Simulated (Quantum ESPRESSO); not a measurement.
# Angle-resolved view of bilayer H-MoWS4, part 6 of 8

How far below the vacuum do the levels of bilayer H-MoWS4 lie, and where along the normal do they sit? Spin–orbit coupling is left out of the bands unless a step names it.

Quantum ESPRESSO 7.5; DFT, PBEsol, plane waves, ultrasoft GBRV pseudopotentials, scalar-relativistic.

So far, gap on the k-mesh (eV): step 2 (the crystal that the slab is cut from) 1.00; step 4 (6 atoms, with dipole) 1.14.

## 7. Bands by layer (continued)

A(k,E), total over k along the path and E. Zero: valence-band maximum.

Ten even steps from '_' (0.19 eV⁻¹) to '@' (7.58 eV⁻¹), each cell a mean:
```
..::::::::--------==##@@@@@@##++==::::::::----------==::::..
..::----------==++**##******####++====------::::::::::--::..
::::::::::::----==--..........------------::..........::::::
::..........::::..______________........________________..::
____________..______________________________________________
____________________________________________________________
____________________..........______________________________
::::..____________....______......__________________..::::::
__..::::::....::--::::::::::::::::..______....::::::::::..__
______..::--====----::::::::::::::------==++++++--..________
______..::----::::::==**##**==------++**==--::..::..________
__..::::::..::--::--==--------====++==----::....::--::....__
--::::....--::::==++++------==++====::::::::::::::--==::----
......::--....::----==**##**++--::..::--::..........::::....
----====--::----::==--......--==::::....::------------==----
--====------==----::__________..----::............::::--==--
--====----==----..______________..------::::::::::::::::----
--::....--==::..__________________..::----::::::::::::::::--
::::..----::::....______________....::::::--::::::......::::
--====--::::..........______..........::::..::::::--====----
::--::....____....____......____........::::::..::::::----::
__________________....______....__________............______
```
Columns: k along the path (Å⁻¹) from 0 to 3.18; rows upwards: E (eV) from -7.08 to 2.88.

A(k,E), top over k along the path and E. Zero: valence-band maximum.

Ten even steps from '0' (0.06 eV⁻¹) to '9' (2.28 eV⁻¹), each cell a mean:
```
235432112457876432222122235532
223566545799899864323456543322
233333456531112455567654444432
432222232100000012221100001234
000001110000000000000000000000
000000000000000000000000000000
000000000000100000000000000000
331000000110001100000000001233
123321123322222221000122333221
000234554332223334435665310000
000123322236874324664211210000
012221333444344555433221242110
322113225665556654211222234223
211231133367776421232111112322
445532343531113542112333332444
345445554200000145422111122343
442224431000000012443332333334
211133110000000001123222221112
332432222100000012222222221123
235321111221112221122111234532
111000000012221000001222222111
000000000000000000000011100000
```
Columns: k along the path (Å⁻¹) from 0 to 3.18; rows upwards: E (eV) from -7.08 to 2.88.

A(k,E), middle over k along the path and E. Zero: valence-band maximum.

Ten even steps from '0' (0.05 eV⁻¹) to '9' (2.68 eV⁻¹), each cell a mean:
```
111112223479997542211211112111
122222234677677654322111111221
111111223321111233322100001111
100111121000000011100000000001
000000000000000000000000000000
000000000000000000000000000000
000000000012222000000000000000
110000001221011210000000000111
001111123211111221000112221100
000113443222222223323555310000
000134332246764333454322310000
112322332333233445443222243211
432113224542223444222333344334
222231133235553221332111113322
334432332331112322112333333443
344333433200000133321111122343
455434421000000012322222112244
321134210000000001232211122223
322332110000000001123322221123
445432210000000000122233344544
333211011000000011112222223443
000000000110001100001222222100
```
Columns: k along the path (Å⁻¹) from 0 to 3.18; rows upwards: E (eV) from -7.08 to 2.88.

A(k,E), bottom over k along the path and E. Zero: valence-band maximum.

Ten even steps from '_' (0.06 eV⁻¹) to '@' (3.01 eV⁻¹), each cell a mean:
```
......::--======--==##@@@@@@%%++==--::::--++++======--......
..::----::::--==++++==--::::==++++++++++==::........::--::..
----::....::::::::..__________..::::::....____________..----
..______..........________________..______________________..
____________________________________________________________
____________________________________________________________
..____________________........____________________________..
----..____________....______....____________________..::----
__..::--::....::::::::......::::::..________....::::::....__
______..::------::::::::::::::::::::--::--======::..________
________..::::::::::--++**++==::::::==++==--::..::__________
____..::......::::----::::::----======--::........::....____
::::....__::::::==++==------======--::....::::::::----::::::
........::....::--::==******==::....::::......____..::......
::::::--::..::::..--==......----....__..::::::::::::::--::::
::--==--::::::::--::__________::--::..____..........::----::
::--------------::______________..----::............::::::::
::::....::==--::__________________..------::::::::::::..::::
..____..::..::..__________________......::::........______..
--------::::....__________________..............::::::::::--
::--::::..____....______________......::::..______....----::
__________________................______..::......::..______
```
Columns: k along the path (Å⁻¹) from 0 to 3.18; rows upwards: E (eV) from -7.08 to 2.88.

Peaks of A(k,E) at the labelled points: for each region the eleven nearest the zero at most, each over 6 % of that point's highest, and the highest may be left out; weight and spread sum the levels within three half widths or 0.3 eV, so near peaks share levels. Peaks of the spectral function, the first 40 of 89 rows:

```
point  weight on  E (eV)  A (1/eV)  weight near the peak  rms spread of levels (eV)
    K      total   -4.78     3.005                     4                      0.314
    K      total   -4.36     3.897                     3                      0.204
    K      total   -3.68     3.603                     2                      0.044
    K      total    -2.8     3.485                     2                      0.001
    K      total   -0.48     2.527                     2                      0.113
    K      total    1.42      2.28                     2                      0.171
    K      total    1.74     2.536                     3                      0.283
    K      total    2.06     2.344                     2                      0.175
    K        top    -6.2     0.983                 0.585                      0.064
    K        top   -5.44     0.933                  0.54                      0.141
    K        top   -4.78     1.151                 1.162                      0.257
    K        top   -4.36      1.16                 1.078                      0.223
    K        top   -3.68     1.271                 0.723                      0.044
    K        top    -2.8     1.022                 0.577                          0
    K        top    -0.6     1.223                 0.801                      0.076
    K        top     1.4     1.393                 0.813                          0
    K        top    2.08     0.883                 0.442                          0
    K     middle    -5.1     1.141                 1.293                      0.282
    K     middle    -4.8      1.18                 1.473                      0.311
    K     middle   -4.36     1.407                 1.118                       0.21
    K     middle   -3.68     1.245                 0.674                      0.044
    K     middle    -2.8     1.529                 0.897                      0.001
    K     middle   -0.54     0.433                 0.325                      0.113
    K     middle    1.42     0.439                 0.331                       0.17
    K     middle    2.08     0.724                 0.513                      0.158
    K     bottom   -6.42     1.082                 1.124                      0.214
    K     bottom   -6.02     1.116                 1.146                      0.237
    K     bottom    -5.1     1.108                 0.651                      0.119
    K     bottom   -4.38     1.339                 0.804                      0.119
    K     bottom    -3.7      1.09                 0.603                      0.044
    K     bottom    -2.8     0.934                 0.527                          0
    K     bottom   -0.38     1.313                 0.874                      0.081
    K     bottom    1.74     1.492                 1.046                      0.136
    Γ      total   -6.28     1.717                     1                          0
    Γ      total   -3.12     7.161                     5                      0.092
    Γ      total    -1.9     7.714                     5                      0.057
    Γ      total   -0.96      2.12                     1                          0
    Γ      total       0     1.856                     1                          0
    Γ      total    2.64     8.749                     8                      0.164
    Γ        top   -6.28     0.979                 0.598                          0
```

States with weight above 0.08 nearest the zero at K of the zone, within the window kept, -7.2 to 2.9 eV (levels that the program groups as degenerate share a row):

| E (eV) | weight, total | weight, top | weight, middle | weight, bottom |
| --- | --- | --- | --- | --- |
| -4.32 | 1.00 | 0.39 | 0.39 | 0.22 |
| -3.72 | 1.00 | 0.34 | 0.33 | 0.33 |
| -3.63 | 1.00 | 0.38 | 0.34 | 0.28 |
| -2.79 | 1.00 | 0.06 | 0.46 | 0.48 |
| -2.79 | 1.00 | 0.52 | 0.44 | 0.04 |
| -0.59 | 1.00 | 0.70 | 0.17 | 0.13 |
| -0.37 | 1.00 | 0.10 | 0.15 | 0.74 |
| 1.40 | 1.00 | 0.81 | 0.19 | 0.00 |
| 1.74 | 1.00 | 0.00 | 0.15 | 0.85 |
| 2.09 | 1.00 | 0.44 | 0.37 | 0.19 |

States with weight above 0.08 nearest the zero at Γ of the zone, within the window kept, -7.2 to 2.9 eV (levels that the program groups as degenerate share a row):

| E (eV) | weight, total | weight, top | weight, middle | weight, bottom |
| --- | --- | --- | --- | --- |
| -3.06 | 2.00 | 1.55 | 0.44 | 0.01 |
| -1.98 | 1.00 | 0.39 | 0.27 | 0.34 |
| -1.91 | 2.00 | 1.20 | 0.69 | 0.12 |
| -1.83 | 2.00 | 0.09 | 0.68 | 1.23 |
| -0.95 | 1.00 | 0.39 | 0.24 | 0.37 |
| 0.00 | 1.00 | 0.16 | 0.56 | 0.28 |
| 2.37 | 2.00 | 1.05 | 0.93 | 0.02 |
| 2.56 | 2.00 | 1.17 | 0.67 | 0.16 |
| 2.68 | 2.00 | 0.10 | 0.64 | 1.26 |
| 2.81 | 2.00 | 0.09 | 0.71 | 1.20 |

States with weight above 0.08 nearest the zero at M of the zone, within the window kept, -7.2 to 2.9 eV (levels that the program groups as degenerate share a row):

```
E (eV)  weight, total  weight, top  weight, middle  weight, bottom
 -3.68           1.00         0.55            0.36            0.09
 -2.78           1.00         0.18            0.46            0.36
 -2.58           1.00         0.38            0.40            0.23
 -1.52           1.00         0.12            0.44            0.45
 -1.42           1.00         0.08            0.25            0.67
 -1.31           1.00         0.43            0.45            0.12
 -1.26           1.00         0.63            0.29            0.08
  1.96           1.00         0.91            0.09            0.00
  2.39           1.00         0.74            0.23            0.03
  2.78           1.00         0.00            0.07            0.93
```

Wall times in the study that this comes from, which may hold more runs than are used here (Quantum ESPRESSO's pw.x, PBEsol, MoWS4, 6 atoms, cutoff 544.2 eV), all on 8 MPI ranks of Arm Neoverse N1, shared host:

| run | k-mesh | wall time |
| --- | --- | --- |
| SCF | 12×12×1 | 3 min |
| bands at fixed density | – | 47 s |

Each time is that of one step. Some steps read the files of earlier runs, which need not all be listed here.

(Continued in part 7 of 8.)

[Logs are printed without paths, hosts, clocks, repeated set-up lines and the standing remarks that a program may print on its own settings, such as how far it seeks lower states.]

[Hosts, paths, dates, database ids (printed as entryN), source tags and the programs' standing remarks are cut or masked in the printed files.]

[Maps of the electrostatic potential energy from the unnamed code leave out the sawtooth potential of an applied field or a dipole correction, so their vacuum need not be flat; work functions include it.]
